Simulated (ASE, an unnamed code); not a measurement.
# Structural relaxation of H15W3C3S4N3 (P-1) (56 atoms)

How does H15W3C3S4N3 (P-1) (56 atoms) relax, and what do bonds, charges and levels look like afterwards?

Method: Kohn-Sham DFT, PBE+D4, PAW (set soft_2), plane waves, in the unnamed code.

This is a report of a sequence of runs, with most program output left out.

### Step 1. Set-up

The cell holds 56 atoms: 30 H, 6 W, 6 C, 8 S and 6 N. Cell: a = 9.085 Å, b = 9.160 Å, c = 9.566 Å, α = 103.7°, β = 116.6°, γ = 106.3°. It derives from H15W3C3S4N3 (P-1), repeated 1×1×1. H15W3C3S4N3, space group P-1, structure from the Crystallography Open Database, 1 x 1 x 1 conventional cells; positions as listed.

Coordinates:

```xyz
56
Lattice="9.0847 0.0000 0.0000 -2.5656 8.7936 0.0000 -4.2866 -3.6161 7.7497" Properties=species:S:1:pos:R:3 pbc="T T T"
H    -2.7080    3.1540    2.7124
H     4.9406    2.0235    5.0373
H     5.1706    2.8532    2.4412
H    -2.9381    2.3243    5.3085
H    -0.6004    5.1008    7.5559
H     2.8330    0.0767    0.1937
H     3.1532   -3.3832    7.6652
H    -0.9206    8.5607    0.0845
H     0.0912    5.6644    3.8981
H     2.1414   -0.4870    3.8516
H     0.1864    6.1080    2.6271
H     2.0462   -0.9305    5.1225
H     6.3533    2.4193    0.6308
H    -4.1207    2.7581    7.1189
H     6.8231    3.9484    0.6820
H    -4.5905    1.2291    7.0677
H     5.3022    3.5890    0.3348
H    -3.0696    1.5885    7.4149
H     0.4378    4.2522    5.8053
H     1.7948    0.9253    1.9444
H    -0.1791    3.0905    6.7174
H     2.4116    2.0869    1.0323
H     1.3624    3.4940    6.8686
H     0.8702    1.6835    0.8811
H    -0.5973    4.0266    2.5706
H     2.8298    1.1509    5.1791
H     0.7241    3.5797    3.3548
H     1.5085    1.5978    4.3948
H     0.8275    4.1026    1.8460
H     1.4051    1.0749    5.9037
W     5.0467    5.3661    3.1930
W    -2.8142   -0.1886    4.5567
W     4.3789    7.7013    2.1348
W    -2.1463   -2.5238    5.6149
W     2.6220    6.3592    3.6058
W    -0.3895   -1.1817    4.1439
C     6.0836    3.3321    0.8664
C    -3.8510    1.8454    6.8833
C     0.4602    3.8327    6.6911
C     1.7724    1.3448    1.0586
C     0.3566    4.2084    2.6992
C     1.8759    0.9691    5.0505
S     4.6929   -0.2009    2.6450
S    -2.4604    5.3784    5.1047
S     3.3774    5.5836    1.4236
S    -1.1449   -0.4061    6.3261
S    -2.4374    6.7535    1.9033
S     4.6700   -1.5760    5.8464
S     3.3983    4.2460    4.6180
S    -1.1657    0.9315    3.1316
N     5.7415    3.3884    2.3063
N    -3.5090    1.7891    5.4434
N     0.0982    4.8307    7.7164
N     2.1343    0.3467    0.0333
N     0.5324    5.5901    3.1905
N     1.7002   -0.4126    4.5591
```

Before any run, some limits are plain. The main run has no spin polarisation, so moments on W can't form in it, and no Hubbard term. No spin–orbit coupling is included, so levels derived from the heavy atoms are approximate.

### Step 2. Single point at the start

A single point comes first, to see the forces before anything moves.

Input file input.yaml:

```yaml
crystal:
  lattice:
    - [9.0847, 0.0, 0.0]
    - [-2.56559, 8.79358, 0.0]
    - [-4.28655, -3.61609, 7.74969]
  atoms:
    - { symbol: H, position: [0.009, 0.5026, 0.35] }
    - { symbol: H, position: [0.991, 0.4974, 0.65] }
    - { symbol: H, position: [0.846, 0.454, 0.315] }
    - { symbol: H, position: [0.154, 0.546, 0.685] }
    [... 46 atom lines left out ...]
    - { symbol: "N", position: [0.9158, 0.5077, 0.2976] }
    - { symbol: "N", position: [0.0842, 0.4923, 0.7024] }
    - { symbol: "N", position: [0.7514, 0.9588, 0.9957] }
    - { symbol: "N", position: [0.2486, 0.0412, 0.0043] }
    - { symbol: "N", position: [0.4802, 0.805, 0.4117] }
    - { symbol: "N", position: [0.5198, 0.195, 0.5883] }
kpoints:
  mp_grid: { grid: [2, 2, 2] }
hamiltonian:
  xc: pbe
  dispersion: d4
scf:
  occupations: { method: gaussian, width: 0.05 }
output:
  forces: true
  stress: true
  populations: true
  dos:
    method: { smearing: { sigma: 0.15 } }
    de: 0.1
    projected: { site_lists: { C: [C], H: [H], "N": ["N"], S: [S], W: [W] } }
  eigenvalues: true
```

Launch:

```bash
> dft run input.yaml --threads 4 --pin off --max-ram 8192MiB --backend cpu --events-out ev --progress --plain --runs-dir out
```

Wall time 33 s (4 threads of Arm Neoverse V1, shared host); peak memory 2.4 GiB; 2.2 min of CPU time.

The run gave:

| Quantity | Value |
| --- | --- |
| free energy | -73808.1369 eV |
| free energy per atom | -1318.0024 eV/atom |
| SCF cycles | 11 |
| pressure | 25.28 GPa |
| r.m.s. force component | 7.39 eV/Å |
| longest force | 29.39 eV/Å |
| Fermi energy | 5.347 eV |
| gap (highest filled to lowest empty level) | 0.5843 eV |
| spilling of the projection | 0.01141 |

The r.m.s. force component of 7.4 eV/Å and the pressure of 25 GPa set the starting point.

Length of the force by element:

| element | coordination | atoms | mean length of the force (eV/Å) | spread | least | most |
| --- | --- | --- | --- | --- | --- | --- |
| C | all | 6 | 4.61 | 0.0578 | 4.53 | 4.67 |
| H | all | 30 | 11.2 | 8.03 | 5.15 | 26.7 |
| N | all | 6 | 22.9 | 5.62 | 15.7 | 29.4 |
| S | all | 8 | 0.311 | 0.0533 | 0.223 | 0.365 |
| W | all | 6 | 0.266 | 0.078 | 0.173 | 0.364 |

### Step 3. Cell and atoms relaxed

The cell is relaxed with the atoms, since the starting lattice needn't suit this functional.

input.yaml, the sections that differ from step 2:

```yaml
output:
  forces: true
relax:
  f_tol: 0.05
  max_steps: 136
  cell: {}
# crystal, kpoints, hamiltonian, scf: as in step 2
```

It took 3.5 min on 4 threads; peak memory 2.5 GiB; 14 min of CPU time.

The steps of the relaxation:

| step | energy less that of the first step (eV) | largest force component (eV/Å) | pressure (GPa) | volume (Å³) |
| --- | --- | --- | --- | --- |
| 1 | 0.0000 | 27.9982 | 25.28 | 619.10 |
| 2 | -25.6724 | 1.9047 | 3.80 | 636.23 |
| 3 | -26.4894 | 1.1694 | 0.78 | 630.67 |
| 4 | -26.7283 | 0.5570 | 1.18 | 596.09 |
| 5 | -26.7571 | 0.1343 | -0.23 | 618.33 |
| 6 | -26.7719 | 0.0816 | -0.13 | 615.87 |
| 7 | -26.7828 | 0.1044 | 0.02 | 612.31 |
| 8 | -26.7914 | 0.0233 | 0.00 | 612.78 |
| 9* | -26.7805 | 0.0233 | -0.08 | 612.78 |
| 10 | -26.7863 | 0.0584 | 0.01 | 610.19 |
| 11 | -26.7873 | 0.0319 | -0.03 | 610.20 |
| 12* | -26.7831 | 0.0317 | -0.03 | 610.20 |

Relaxation steps marked * repeat the geometry before them on a plane-wave basis chosen anew for their cell, so energy and pressure can jump there.

Forces are held to the 2 operations that the run works with; a distortion that breaks them can't arise in this run.

| cell as run | before | after | change |
| --- | --- | --- | --- |
| a (Å) | 9.085 | 9.027 | -0.6 % |
| b (Å) | 9.160 | 9.116 | -0.5 % |
| c (Å) | 9.566 | 9.500 | -0.7 % |
| α (°) | 103.73 | 103.48 | -0.2 % |
| β (°) | 116.62 | 116.68 | +0.0 % |
| γ (°) | 106.26 | 106.09 | -0.2 % |
| volume (Å³/atom) | 11.06 | 10.90 | -1.4 % |

The atoms that moved most (Å, as changes of fractional coordinates times the final cell):

| atom | dx | dy | dz | length |
| --- | --- | --- | --- | --- |
| H7 | 0.136 | 0.260 | -0.087 | 0.306 |
| H8 | -0.136 | -0.260 | 0.087 | 0.306 |
| H1 | 0.127 | -0.234 | 0.123 | 0.294 |
| H2 | -0.127 | 0.234 | -0.123 | 0.294 |
| H4 | 0.223 | 0.180 | -0.006 | 0.286 |
| H3 | -0.223 | -0.180 | 0.006 | 0.286 |
| H5 | -0.233 | 0.094 | -0.136 | 0.286 |
| H6 | 0.233 | -0.094 | 0.136 | 0.286 |

The relaxation changed the energy by -478 meV/atom, and atoms moved by 0.16 Å r.m.s., 0.31 Å at most.

### Step 4. Local order after relaxation

Bonds before and after, by the cutoffs listed below:

| pair | bonds before | bonds after | mean before (Å) | mean after (Å) | spread before (Å) | spread after (Å) |
| --- | --- | --- | --- | --- | --- | --- |
| H-C | 18 | 18 | 0.980 | 1.095 | 0.000 | 0.002 |
| H-N | 12 | 12 | 0.798 | 1.028 | 0.031 | 0.001 |
| S-W | 24 | 24 | 2.462 | 2.473 | 0.015 | 0.015 |
| C-N | 6 | 6 | 1.478 | 1.479 | 0.002 | 0.001 |
| N-W | 6 | 6 | 2.278 | 2.293 | 0.011 | 0.005 |

Density 4.21 g/cm³, 10.90 Å³ an atom.

g(r), total and by pair (bins of 0.2 Å):

| r (Å) | total | H-H | H-S | H-C | H-N | H-W | S-S |
| --- | --- | --- | --- | --- | --- | --- | --- |
| 1.00 | 4.18 | 0.00 | 0.00 | 21.00 | 15.40 | 0.00 | 0.00 |
| 1.20 | 0.00 | 0.00 | 0.00 | 0.00 | 0.00 | 0.00 | 0.00 |
| 1.40 | 0.43 | 0.00 | 0.00 | 0.00 | 0.00 | 0.00 | 0.00 |
| 1.60 | 0.35 | 1.23 | 0.00 | 0.00 | 0.00 | 0.00 | 0.00 |
| 1.80 | 0.89 | 3.08 | 0.00 | 0.00 | 0.00 | 0.00 | 0.00 |
| 2.00 | 0.45 | 0.00 | 0.00 | 3.94 | 0.00 | 0.00 | 0.00 |
| 2.20 | 1.01 | 0.76 | 0.00 | 0.00 | 5.40 | 0.00 | 0.00 |
| 2.40 | 1.61 | 3.31 | 0.34 | 0.00 | 0.00 | 0.00 | 0.00 |
| 2.60 | 0.61 | 0.58 | 1.17 | 0.00 | 0.00 | 0.00 | 0.00 |
| 2.80 | 0.77 | 0.48 | 1.27 | 0.34 | 1.40 | 2.05 | 0.00 |
| 3.00 | 0.65 | 0.93 | 1.35 | 0.91 | 0.60 | 0.00 | 0.00 |
| 3.20 | 0.98 | 1.22 | 1.95 | 1.82 | 0.27 | 0.00 | 0.00 |
| 3.40 | 1.21 | 0.92 | 1.04 | 1.41 | 0.00 | 1.67 | 5.05 |
| 3.60 | 1.26 | 1.00 | 1.41 | 0.64 | 0.82 | 0.84 | 3.00 |
| 3.80 | 0.90 | 1.11 | 0.97 | 0.75 | 0.74 | 0.38 | 0.00 |
| 4.00 | 0.69 | 0.64 | 1.79 | 0.67 | 0.50 | 0.33 | 0.00 |
| 4.20 | 0.85 | 0.82 | 0.68 | 1.24 | 1.20 | 1.37 | 0.00 |
| 4.40 | 1.25 | 0.83 | 1.48 | 1.53 | 2.50 | 0.56 | 0.00 |
| 4.60 | 1.03 | 0.81 | 1.05 | 0.51 | 0.38 | 1.54 | 0.00 |
| 4.80 | 1.07 | 1.17 | 0.71 | 1.29 | 0.93 | 1.51 | 0.00 |
| 5.00 | 0.98 | 0.98 | 0.32 | 0.86 | 0.77 | 1.62 | 4.96 |
| 5.20 | 1.01 | 1.24 | 0.75 | 0.61 | 1.20 | 1.79 | 0.84 |
| 5.40 | 1.29 | 1.15 | 1.59 | 1.12 | 1.67 | 1.58 | 0.52 |
| 5.60 | 0.86 | 0.88 | 0.64 | 0.96 | 0.86 | 1.63 | 0.25 |
| 5.80 | 0.97 | 0.94 | 0.84 | 1.12 | 1.12 | 0.97 | 0.89 |
| 6.00 | 1.05 | 0.87 | 0.73 | 0.98 | 1.57 | 1.43 | 2.95 |
| 6.20 | 0.81 | 0.76 | 0.69 | 1.27 | 0.56 | 0.77 | 0.40 |
| 6.40 | 1.14 | 0.90 | 1.20 | 0.79 | 1.11 | 1.85 | 0.37 |

Bonds by pair of elements; cutoffs follow the first minimum of g(r), held within bounds set by covalent radii, and pairs that aren't listed don't count as bonded (cutoffs were set anew for this text, so counts can differ from the run's own analysis):

| pair A-B | cutoff (Å) | bonds | mean length (Å) | spread (Å) | shortest (Å) | B about A | A about B |
| --- | --- | --- | --- | --- | --- | --- | --- |
| H-C | 1.39 | 18 | 1.09 | 0.002 | 1.09 | 0.6 | 3 |
| H-N | 1.32 | 12 | 1.03 | 0.001 | 1.03 | 0.4 | 2 |
| S-W | 2.88 | 24 | 2.47 | 0.015 | 2.45 | 3 | 4 |
| C-N | 1.88 | 6 | 1.48 | 0.001 | 1.48 | 1 | 1 |
| N-W | 2.68 | 6 | 2.29 | 0.005 | 2.29 | 1 | 1 |

How many atoms have how many bonded neighbours:

| element | mean | 1 | 3 | 4 | 5 |
| --- | --- | --- | --- | --- | --- |
| C | 4 | 0 | 0 | 6 | 0 |
| H | 1 | 30 | 0 | 0 | 0 |
| N | 4 | 0 | 0 | 6 | 0 |
| S | 3 | 0 | 8 | 0 | 0 |
| W | 5 | 0 | 0 | 0 | 6 |

Bond angles (no mean is given where the spread exceeds 20°):

| angle | count | mean (°) | spread (°) |
| --- | --- | --- | --- |
| S-W-S | 36 | - | - |
| N-W-S | 24 | 93.2 | 2.5 |
| W-S-W | 24 | 65.2 | 0.4 |
| H-C-N | 18 | 110 | 1 |
| H-C-H | 18 | 109 | 0.5 |

Rings of the network by King's shortest-path rule, up to 12 atoms, one path for each pair of neighbours; H, halogens, alkali and alkaline-earth atoms are left out, and the last column divides by all other atoms, bonded or not:

| ring size (atoms) | rings | per network atom |
| --- | --- | --- |
| 4 | 12 | 0.462 |
| 6 | 10 | 0.385 |

By these cutoffs all C atoms have 4, all H atoms have 1, all N atoms have 4 and all S atoms have 3 bonded neighbours. Rings of 4 atoms are the most common (55 % of those counted); sizes run from 4 to 6.

### Step 5. Single point at the relaxed geometry

The electronic structure is read at the final geometry, in a run of its own.

Input file input.yaml:

```yaml
crystal:
  lattice:
    - [9.02678, 0.01218, 0.00203]
    - [-2.53745, 8.7553, 0.03795]
    - [-4.26234, -3.57356, 7.70123]
  atoms:
    - { symbol: H, position: [0.02502, 0.48239, 0.36609] }
    - { symbol: H, position: [0.97498, 0.51761, 0.63391] }
    - { symbol: H, position: [0.81609, 0.43388, 0.31588] }
    - { symbol: H, position: [0.18391, 0.56612, 0.68412] }
    [... 46 atom lines left out ...]
    - { symbol: "N", position: [0.91218, 0.50295, 0.29826] }
    - { symbol: "N", position: [0.08782, 0.49705, 0.70174] }
    - { symbol: "N", position: [0.75028, 0.95956, 0.99141] }
    - { symbol: "N", position: [0.24972, 0.04044, 0.00859] }
    - { symbol: "N", position: [0.47517, 0.80621, 0.41168] }
    - { symbol: "N", position: [0.52483, 0.19379, 0.58832] }
kpoints:
  mp_grid: { grid: [2, 2, 2] }
hamiltonian:
  xc: pbe
  dispersion: d4
scf:
  occupations: { method: gaussian, width: 0.05 }
output:
  forces: true
  stress: true
  populations: true
  dos:
    method: { smearing: { sigma: 0.1 } }
    de: 0.1
    projected: { site_lists: { C: [C], H: [H], "N": ["N"], S: [S], W: [W] } }
  eigenvalues: true
  write_density: true
  write_potential: true
  volumetric_format: npy
```

Run time: 31 s. Hardware: 4 threads; peak memory 2.4 GiB; 2 min of CPU time.

Numbers from this run:

```yaml
free_energy: -73834.9200 eV
free_energy_per_atom: -1318.4807 eV/atom
scf_cycles: 11
pressure: -0.02626 GPa
r_m_s_force_component: 0.00794 eV/Å
longest_force: 0.03853 eV/Å
fermi_energy: 5.501 eV
spacing_of_highest_filled_and_lowest_empty_level: 0.5204 eV
spilling_of_the_projection: 0.009329
```

Löwdin charges by element (they lack the spilled electrons, 0.036 e an atom on average):

| element | coordination | atoms | mean charge (e) | spread | least | most |
| --- | --- | --- | --- | --- | --- | --- |
| C | all | 6 | -0.330 | 0.0044 | -0.335 | -0.324 |
| H | all | 30 | 0.229 | 0.0567 | 0.167 | 0.308 |
| N | all | 6 | -0.477 | 0.002 | -0.480 | -0.475 |
| S | all | 8 | -0.411 | 0.0417 | -0.460 | -0.349 |
| W | all | 6 | 0.544 | 0.0026 | 0.541 | 0.547 |

Density of states as counts of states in windows of 1 eV (from the Fermi level), total and the larger projections:

| from (eV) | to (eV) | total | W d | S p | H s | N p | C p | S s |
| --- | --- | --- | --- | --- | --- | --- | --- | --- |
| -18 | -14 | 0.0 | 0.0 | 0.0 | 0.0 | 0.0 | 0.0 | 0.0 |
| -14 | -13 | 2.6 | 0.1 | 0.0 | 0.2 | 0.1 | 0.0 | 1.3 |
| -13 | -12 | 25.4 | 1.4 | 0.1 | 4.2 | 1.9 | 0.3 | 11.3 |
| -12 | -10 | 0.0 | 0.0 | 0.0 | 0.0 | 0.0 | 0.0 | 0.0 |
| -10 | -9 | 1.1 | 0.0 | 0.0 | 0.3 | 0.5 | 0.2 | 0.0 |
| -9 | -8 | 11.0 | 0.1 | 0.1 | 3.0 | 5.9 | 1.6 | 0.1 |
| -8 | -7 | 12.0 | 0.3 | 0.2 | 2.3 | 4.5 | 4.1 | 0.0 |
| -7 | -6 | 12.0 | 0.4 | 0.3 | 2.2 | 4.1 | 4.6 | 0.1 |
| -6 | -5 | 16.0 | 1.5 | 2.5 | 4.6 | 1.3 | 5.0 | 0.2 |
| -5 | -4 | 19.7 | 5.4 | 7.5 | 1.5 | 1.4 | 1.7 | 1.0 |
| -4 | -3 | 14.3 | 2.8 | 4.6 | 1.4 | 3.7 | 1.1 | 0.1 |
| -3 | -2 | 17.4 | 3.0 | 12.1 | 0.2 | 1.0 | 0.2 | 0.1 |
| -2 | -1 | 6.6 | 0.7 | 5.6 | 0.0 | 0.1 | 0.1 | 0.0 |
| -1 | 0 | 18.0 | 13.4 | 3.6 | 0.2 | 0.4 | 0.1 | 0.1 |
| 0 | 1 | 4.0 | 2.5 | 1.1 | 0.1 | 0.0 | 0.0 | 0.0 |
| 1 | 2 | 0.0 | 0.0 | 0.0 | 0.0 | 0.0 | 0.0 | 0.0 |
| 2 | 3 | 0.3 | 0.1 | 0.0 | 0.0 | 0.0 | 0.0 | 0.0 |
| 3 | 4 | 30.9 | 18.4 | 4.3 | 2.2 | 0.6 | 0.5 | 0.4 |
| 4 | 5 | 11.5 | 3.6 | 1.4 | 1.9 | 0.4 | 0.5 | 0.3 |

Between -26 and -18 eV lie 12 more states.

The stored curve holds about 168 of the 216 electrons; the rest, give or take the few that broadening carries across the Fermi level, lie in deeper levels below its range.

(Continued in part 2 of 2.)

[Logs are printed without paths, hosts, clocks, repeated set-up lines and the standing remarks that a program may print on its own settings, such as how far it seeks lower states.]

[Hosts, paths, dates, database ids (printed as entryN), source tags and the programs' standing remarks are cut or masked in the printed files.]
